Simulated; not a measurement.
# From LDA to G0W0: BiOCl (P4/nmm), part 2 of 3

Aim: the quasiparticle gap of BiOCl (P4/nmm), starting from LDA.

LDA, then G0W0 on it, plane waves, PAW. Known limits of the many-body steps: finite bands, screening cutoff and k mesh; no spin-orbit coupling in G0W0.

So far. Step 2 (The LDA band structure): Over mesh and path the gap is 2.492 eV, from k = (0.000, 0.400, 0.500) to k = (0.000, 0.000, 0.500). The least direct gap found is 2.853 eV, at k = (0.000, 0.000, 0.500). On the 6×6×4 mesh alone the same run gives 2.550 eV, so that mesh misses an edge of LDA: 2.550 − 2.492 = +0.058 eV.

## (3) The quasiparticle correction

G0W0 replaces the xc potential by a self-energy built once from the orbitals of the start. Levels are corrected in the window of bands that the input names, at points of the mesh.

This step: G0W0 on LDA, plane waves, PAW.

The input, input.yaml:

```yaml
crystal:
  lattice:
    - [3.88551, 0.0, 0.0]
    - [0.0, 3.88551, 0.0]
    - [0.0, 0.0, 7.3489]
  atoms:
    - { symbol: Bi, position: [0.5, 0.0, 0.32904] }
    - { symbol: Bi, position: [0.0, 0.5, 0.67096] }
    - { symbol: Cl, position: [0.0, 0.5, 0.1472] }
    - { symbol: Cl, position: [0.5, 0.0, 0.8528] }
    - { symbol: O, position: [0.0, 0.0, 0.5] }
    - { symbol: O, position: [0.5, 0.5, 0.5] }
kpoints:
  mp_grid: { grid: [4, 4, 2] }
hamiltonian:
  xc: lda
scf:
  occupations: { method: fixed }
gw:
  n_empty_bands: 878
  ecut_chi: 230.0
  qp_bands: [v2, c2]
  qp_kpoints: band_edges
  screening: { model: contour_deformation }
```

The run is started by

```
> dft run input.yaml --threads 3 --pin off --max-ram 64512MiB --backend cuda --events-out ev --progress --plain --runs-dir out --devices 1 --max-vram 24GiB  # rebuilt from the run's record
```

Numbers of over 12 decimals in the logs are rounded to 6 here.

The log of the run:

```text
GPUs: using 1 of 1 available (devices: 1).
[...]
GPU FFT provider: cuFFT
GPU libraries: cuBLAS 13.8.2, cuFFT 12.4.0, cuSOLVER 12.3.4
Crystal: 6 atoms, lattice volume = 110.948 Å³
Basis set: ecut = 420 eV, 2177 PW (Γ)
Bands: 34, of which v1, the nominal top of the filled ones, is band 28 counted from 1 (27 counted from 0)
Symmetry: 16 space group operations
[...]
k-points: 12 of 32
[...]
GPU buffer pool allocated for 36450 grid points (all kernels)
[...]
SCF iter   1: F=—  HF=-27373.204448 eV  |F-HF|=—  |Δ(HF+E_count)|=         —  Δρ=1.24e-2  dr2=1.69e-1  ethr=1.77e-3  ⟨swp⟩=5.0  Hψ=1546  notcnv=0  defer=46
[...]
SCF iter   7: F=-27373.159735 eV  HF=-27373.159735 eV  |F-HF|=4.50e-9  |Δ(HF+E_count)|=   2.37e-7  Δρ=4.28e-6  dr2=2.75e-8  ethr=1.79e-10  ⟨swp⟩=9.2  Hψ=1770  notcnv=0
SCF 1 converged in 7 iterations: F = -27373.159735 eV  dr2 = 2.75e-8
[...]
NSCF: frozen V_eff on 12 k-points
the band table was solved once the SCF had ended and its energy, with any forces and stress, was formed, with the checks that follow a solve (1613 applications of the Hamiltonian). They found nothing against the state; the energy, forces and stress were not computed again (output.eigenvalues in the input reference)
[...]
G₀W₀ screening: q 1/12
[... further progress lines ...]
SCF converged after 7 iterations
Free energy (F): -27373.159735 eV
[...]
Internal energy: -27373.159735 eV  (E = F + TS)
E sigma→0 (E₀):  -27373.159735 eV
Fermi energy:    7.520125 eV
[...]
--- Band table (eV; the first three rows and the last of 12) ---
  k-point 0: bands = [... 24 lower, 6.5547, 6.5547, 6.6140, 6.8038, 10.5917, 11.2706, 12.8213, 12.8213, ... 2 higher]
  k-point 1: bands = [... 24 lower, 6.8425, 6.8425, 7.1952, 7.2400, 10.0904, 10.4306, 12.8319, 12.8319, ... 2 higher]
  k-point 2: bands = [... 24 lower, 6.5821, 7.0880, 7.1954, 7.3186, 11.8077, 12.1687, 12.3415, 12.5179, ... 2 higher]
  k-point 11: bands = [... 24 lower, 6.2078, 6.2078, 6.9270, 6.9270, 12.0294, 12.0294, 13.5504, 13.5504, ... 2 higher]
--- G₀W₀: contour deformation, 7 samples at zero and on the imaginary axis and 1 off it, 32 q-points, 878 empty bands' worth ---
  eigenvalues of the whole cell's RPA ε∞ on this k-mesh (on a slab, of 1 + 4πα/V) = 5.2808, 6.6016, 6.6016; static W/v taken at q = 0 is 0.163179
  bands read: the sum over 906 bands ends inside a degenerate multiplet in 2 slots, whose members it reads at an even weight; the widest, k=0: bands 906 to 907 (counted from 1) at 1/2 each
  gw.qp_kpoints: band_edges: 12 of 12 stored k-points solved, in 2 passes; an edge of the gap read off the rows below is read off those points alone
    ik  band        ε_KS         Σx   Σc(E_QP)       V_xc       Z   E_QP_lin       E_QP  E_QP is
     0    27      6.6140   -21.2356     3.1603   -17.3162  0.7400     5.8445     5.8550  root
     0    28      6.8038   -21.6441     2.5769   -18.3828  0.7495     6.1121     6.1195  root
     0    29     10.5917   -10.9627    -3.9579   -15.4571  0.8057    11.1310    11.1282  root
     0    30     11.2706   -10.9516    -3.9429   -15.4379  0.7989    11.8169    11.8139  root
     1    27      7.1952   -23.7000     3.2615   -19.8728  0.7387     6.6246     6.6294  root
     1    28      7.2400   -21.1029     2.5678   -17.5574  0.7500     6.2457     6.2623  root
     1    29     10.0904    -9.9321    -3.7725   -14.2155  0.8108    10.6036    10.6013  root
     1    30     10.4306    -9.5404    -4.0999   -14.2123  0.8142    11.0058    11.0027  root
     2    27      7.1954   -22.5333     2.5794   -19.3450  0.7500     6.5813     6.5865  root
     2    28      7.3186   -21.7944     2.6525   -18.3099  0.7486     6.4758     6.4867  root
     2    29     11.8077   -11.4421    -4.0100   -16.1020  0.7913    12.4621    12.4576  root
     2    30     12.1687   -10.9084    -4.2725   -15.8330  0.7915    12.8259    12.8207  root
     3    27      7.0303   -21.4861     2.7767   -17.8291  0.7462     6.1366     6.1500  root
     3    28      7.4239   -22.8460     2.5775   -19.6469  0.7496     6.7970     6.8023  root
     3    29     11.5658   -11.5974    -3.8925   -16.0989  0.7909    12.1788    12.1749  root
     3    30     11.8146   -11.1153    -4.1300   -15.8724  0.7937    12.4461    12.4417  root
     4    27      7.5056   -22.0437     2.2941   -19.0305  0.7552     6.7793     6.7865  root
     4    28      7.5056   -22.0437     2.2941   -19.0305  0.7552     6.7793     6.7865  root
     4    29     12.0905   -11.2908    -3.9747   -15.8745  0.7901    12.7036    12.6995  root
     4    30     12.0905   -11.2908    -3.9747   -15.8745  0.7901    12.7036    12.6995  root
     5    27      7.5201   -21.8738     2.3857   -18.7285  0.7540     6.7523     6.7606  root
     5    28      7.5201   -21.8738     2.3857   -18.7285  0.7540     6.7523     6.7606  root
     5    29     11.8866   -10.9122    -3.9524   -15.4558  0.7946    12.4816    12.4779  root
     5    30     11.8866   -10.9122    -3.9524   -15.4558  0.7946    12.4816    12.4779  root
     6    27      7.0827   -21.3024     2.5570   -17.9225  0.7502     6.2489     6.2598  root
     6    28      7.2056   -21.9993     2.4532   -18.7765  0.7522     6.4270     6.4360  root
     6    29     11.4613   -11.0672    -4.0164   -15.6571  0.8021    12.0381    12.0348  root
     6    30     12.5342   -10.9958    -4.3505   -16.0641  0.7883    13.2586    13.2519  root
     7    27      6.9962   -21.1639     2.5617   -17.7324  0.7500     6.1138     6.1265  root
     7    28      7.2666   -21.7334     2.5668   -18.3361  0.7497     6.4253     6.4361  root
     7    29     10.9741   -10.5828    -3.9381   -15.0899  0.8065    11.5461    11.5430  root
     7    30     12.3101   -10.5639    -4.3442   -15.6139  0.7932    13.0221    13.0160  root
     8    27      6.9009   -22.2545     3.0192   -18.4617  0.7422     6.1172     6.1273  root
     8    28      6.9009   -22.2545     3.0192   -18.4617  0.7422     6.1172     6.1273  root
     8    29     12.0920   -11.9411    -4.0407   -16.5932  0.7900    12.7075    12.7033  root
     8    30     12.0920   -11.9411    -4.0407   -16.5932  0.7900    12.7075    12.7033  root
     9    27      6.9587   -21.1520     2.8367   -17.4323  0.7455     6.0621     6.0757  root
     9    28      6.9587   -21.1520     2.8367   -17.4323  0.7455     6.0621     6.0757  root
     9    29     11.6035   -11.7197    -3.8677   -16.1758  0.7942    12.1953    12.1919  root
     9    30     11.6035   -11.7197    -3.8677   -16.1758  0.7942    12.1953    12.1919  root
    10    27      6.9266   -26.1317     4.3126   -21.4114  0.7215     6.5163     6.5189  root
    10    28      6.9266   -26.1317     4.3126   -21.4114  0.7215     6.5163     6.5189  root
    10    29     11.6114   -10.8820    -4.0110   -15.4740  0.8003    12.1958    12.1924  root
    10    30     11.6114   -10.8820    -4.0110   -15.4740  0.8003    12.1958    12.1924  root
    11    27      6.9270   -26.1275     4.3090   -21.4107  0.7216     6.5166     6.5192  root
    11    28      6.9270   -26.1275     4.3090   -21.4107  0.7216     6.5166     6.5192  root
    11    29     12.0294   -12.2410    -4.0147   -16.8096  0.7901    12.5865    12.5833  root
    11    30     12.0294   -12.2410    -4.0147   -16.8096  0.7901    12.5865    12.5833  root
```

The job ended after 30 s (1 × NVIDIA H100 80GB HBM3 (shared by 3 runs) with 3 threads of AMD EPYC 7R13 (Zen 3), shared host; peak memory 2.9 GiB; 55 s of CPU time).

This step gave:

```
bands summed                                    : 906
RPA ε∞ on this mesh (eigenvalues)               : 5.281, 6.602, 6.602
plane waves in the screening matrix             : 895
q-points in the mesh                            : 32
G0W0 gap over the corrected points              : 3.799 eV
k of the valence top                            : 0, 0.25, -0.5
k of the conduction bottom                      : 0, 0, -0.5
starting gap on the mesh                        : 2.570 eV
Z at the valence top                            : 0.7496
Z at the conduction bottom                      : 0.8108
least direct G0W0 gap over the corrected points : 3.972 eV
```

Over all 12 irreducible mesh points the G0W0 gap is 3.799 eV, from k = (0.000, 0.250, -0.500) to k = (0.000, 0.000, -0.500). The LDA gap of this run on the mesh is 2.570 eV. Other states bound it: the two that bound the G0W0 gap lie 2.667 eV apart in LDA, so state for state the correction is 3.799 − 2.667 = +1.132 eV, while gap against gap it is 3.799 − 2.570 = +1.229 eV. The start of this run differs from the step before in mesh (6×6×4 and 4×4×2).

Labels follow the order of the start: v1 is the top filled band, c1 the lowest empty one; levels that stay degenerate share a row, the window can cut a multiplet, doubted levels are not marked in this list, bands outside the window were not corrected, and the list may be a part of the corrected levels. The levels before and after the correction (eV, zero at the valence-band top of each column):

```
           conduction bottom  valence top
Kohn-Sham               2.57         0.00
     G0W0               3.80         0.00
```

```
                      level  occupation  energy (eV)
Kohn-Sham     (0 0 -0.5) v2           2       -0.325
Kohn-Sham     (0 0 -0.5) v1           2       -0.280
Kohn-Sham     (0 0 -0.5) c1           0        2.570
Kohn-Sham     (0 0 -0.5) c2           0        2.910
Kohn-Sham  (0 0.25 -0.5) v2           2       -0.490
Kohn-Sham  (0 0.25 -0.5) v1           2       -0.096
Kohn-Sham  (0 0.25 -0.5) c1           0        4.046
Kohn-Sham  (0 0.25 -0.5) c2           0        4.294
     G0W0     (0 0 -0.5) v2           2       -0.173
     G0W0     (0 0 -0.5) v1           2       -0.540
     G0W0     (0 0 -0.5) c1           0        3.799
     G0W0     (0 0 -0.5) c2           0        4.200
     G0W0  (0 0.25 -0.5) v2           2       -0.652
     G0W0  (0 0.25 -0.5) v1           2        0.000
     G0W0  (0 0.25 -0.5) c1           0        5.373
     G0W0  (0 0.25 -0.5) c2           0        5.639
```

The parts of the quasiparticle energy for the two states that bound the G0W0 gap, in eV on the run's own scale (QP = start + Σx + Σc − Vxc, with Σc at the quasiparticle energy):

```
             edge                       k  band   start       Σx      Σc      Vxc      Z      QP
      valence top  (0.000, 0.250, -0.500)    28   7.424  −22.846   2.578  −19.647  0.750   6.802
conduction bottom  (0.000, 0.000, -0.500)    29  10.090   −9.932  −3.772  −14.216  0.811  10.601
```

## (4) Spin-orbit coupling

This run has two-component orbitals with spin-orbit coupling.

This step: DFT, LDA with spin-orbit coupling, plane waves, PAW.

input.yaml, the sections that differ from step 3:

```yaml
kpoints:
  mp_grid: { grid: [6, 6, 4] }
  band_path:
    path:
      - [0.0, 0.0, 0.0]
      - [0.0, 0.5, 0.0]
      - [0.5, 0.5, 0.0]
      - [0.0, 0.0, 0.5]
      - [0.0, 0.5, 0.5]
      - [0.5, 0.5, 0.5]
      - [0.0, 0.4, 0.5]
    npoints: 1
scf:
  occupations: { method: fixed }
  n_extra_bands: 12
magnetization:
  noncollinear: true
  spin_orbit: true
output:
  eigenvalues: true
  write_density: true
  write_potential: true
  elf: true
  volumetric_format: npy
# crystal, hamiltonian: as in step 3
# gw: removed
```

The log of the run:

```text
[...]
GPUs: using 1 of 1 available (devices: 1).
[...]
non-collinear run that drives no moment, with spin-orbit: no starting moment large enough to seed its density (crystal.atoms[].spin), no starting occupations that ask for one, no magnetisation constraint and no magnetic field, so the semilocal B_xc is pinned to zero
[...]
GPU FFT provider: cuFFT
GPU libraries: cuBLAS 13.8.2, cuFFT 12.4.0, cuSOLVER 12.3.4
Crystal: 6 atoms, lattice volume = 110.948 Å³
Basis set: ecut = 420 eV, 2177 PW (Γ)
Bands: 68, of which v1, the nominal top of the filled ones, is band 56 counted from 1 (55 counted from 0)
Symmetry: 16 space group operations + 16 with time reversal
[...]
k-points: 30 of 144
Projection manifold: j_resolved (fully-relativistic pseudo-atomic orbitals)
[...]
GPU buffer pool allocated for 36450 grid points (all kernels)
[...]
SCF iter   1: F=—  HF=-27452.546719 eV  |F-HF|=—  |Δ(HF+E_count)|=         —  Δρ=3.77e-2  dr2=1.59e0  dr2_m=0.00e0 (ungated)  ethr=3.10e-3  |M|=0.00e0 ∫|m|=0.00e0 μB  |m|>n=0.0e0 m-floor=0.0e0 τ_xc=0.0e0  β_m=0.30  ⟨swp⟩=5.0  Hψ=3795  notcnv=0  defer=240
[...]
spin=Noncollinear: Resta preconditioning applied to the charge; magnetization (m_x, m_y, m_z) channels mix plain (no charge-response kernel on spin).
SCF iter   2: F=—  HF=-27452.251500 eV  |F-HF|=—  |Δ(HF+E_count)|=   2.95e-1  Δρ=2.55e-2  dr2=5.75e-1  dr2_m=0.00e0 (ungated)  ethr=2.84e-3  |M|=0.00e0 ∫|m|=0.00e0 μB  |m|>n=0.0e0 m-floor=0.0e0 τ_xc=0.0e0  β_m=0.50  ⟨swp⟩=2.0  Hψ=1260  notcnv=0  defer=240
[...]
SCF iter   8: F=-27452.091685 eV  HF=-27452.091685 eV  |F-HF|=6.56e-9  |Δ(HF+E_count)|=   1.61e-7  Δρ=5.76e-6  dr2=3.92e-8  dr2_m=0.00e0 (ungated)  ethr=1.79e-10  |M|=0.00e0 ∫|m|=0.00e0 μB  |m|>n=0.0e0 m-floor=0.0e0 τ_xc=0.0e0  ⟨swp⟩=10.5  Hψ=5068  notcnv=0
SCF 1 converged in 8 iterations: F = -27452.091685 eV  dr2 = 3.92e-8
[...]
SCF converged after 8 iterations
Magnetization: |M| = 0.0000 μB,  M = (+0.0000, +0.0000, +0.0000) μB
Absolute magnetization: 0.0000 μB (∫|m|)
  site 0: m = (+0.0000, +0.0000, +0.0000) μB, |m| = 0.0000 μB  (R = 0.95 Å)
  site 1: m = (+0.0000, +0.0000, +0.0000) μB, |m| = 0.0000 μB  (R = 0.95 Å)
  site 2: m = (+0.0000, +0.0000, +0.0000) μB, |m| = 0.0000 μB  (R = 1.26 Å)
  site 3: m = (+0.0000, +0.0000, +0.0000) μB, |m| = 0.0000 μB  (R = 1.26 Å)
  site 4: m = (+0.0000, +0.0000, +0.0000) μB, |m| = 0.0000 μB  (R = 0.95 Å)
  site 5: m = (+0.0000, +0.0000, +0.0000) μB, |m| = 0.0000 μB  (R = 0.95 Å)
Free energy (F): -27452.091685 eV
[...]
Internal energy: -27452.091685 eV  (E = F + TS)
E sigma→0 (E₀):  -27452.091685 eV
Fermi energy:    7.503984 eV
[...]
--- Band table (eV; the first three rows and the last of 30) ---
  k-point 0: bands = [... 52 lower, 6.6207, 6.6207, 6.7667, 6.7667, 10.1892, 10.1892, 10.4504, 10.4504, ... 8 higher]
  k-point 1: bands = [... 52 lower, 6.8305, 6.8305, 7.0193, 7.0193, 9.9454, 9.9454, 10.1950, 10.1950, ... 8 higher]
  k-point 2: bands = [... 52 lower, 7.1053, 7.1053, 7.2254, 7.2254, 9.7530, 9.7530, 9.8336, 9.8336, ... 8 higher]
  k-point 29: bands = [... 52 lower, 6.7795, 6.7795, 6.7795, 6.7795, 11.4457, 11.4457, 11.4457, 11.4457, ... 8 higher]
```

It took 4.3 s on 1 × NVIDIA H100 80GB HBM3 (shared by 3 runs) with 3 threads; peak memory 1.1 GiB.

This step gave:

| Item | Value |
| --- | --- |
| gap | 2.188 eV |
| valence top at | k = (0.000, 0.400, 0.500) |
| conduction bottom at | Z |
| least direct gap | 2.528 eV |

Over mesh and listed points the gap is 2.188 eV, from k = (0.000, 0.400, 0.500) to k = (0.000, 0.000, 0.500). The least direct gap found is 2.528 eV, at k = (0.000, 0.000, 0.500). On the 6×6×4 mesh alone the same run gives 2.249 eV, so that mesh misses an edge of LDA+SOC: 2.249 − 2.188 = +0.061 eV. LDA+SOC against LDA: 2.188 − 2.492 = −0.304 eV, with the same mesh, set of files (read in its fully relativistic form for the spin-orbit run) and cutoff, and both edges at the same k points. The spin-orbit run sees mesh and listed points alone, so its gap is an upper bound: the coupling can move an edge off these points, and the change over the zone, its sign included where it is small, is not known.

(Continued in part 3 of 3.)

[Paths, hosts, dates, memory and timing lines, banners, echoed tables and standing remarks are left out of the program output.]

[Logs are printed without paths, hosts, clocks, repeated set-up lines and the standing remarks that a program may print on its own settings, such as how far it seeks lower states.]

[Runs of the session that timed out or met a known fault of the program may be left out.]

[Cells called generated may have been cut or substituted from an entry of the Crystallography Open Database or the Materials Project.]

[Hosts, paths, dates, database ids (printed as entryN), source tags and the programs' standing remarks are cut or masked in the printed files.]

[Where an RPA ε∞ is given, it is that of the G0W0 mesh and is not shown converged in it. Names of k-points follow the symmetry that the program found, which can be lower than the space group named. Band edges on a path are those of the sampled points; other points can move an edge, and change direct to indirect where valleys lie close.]

[Hybrid gaps are those of their k-mesh and are not shown converged in it.]
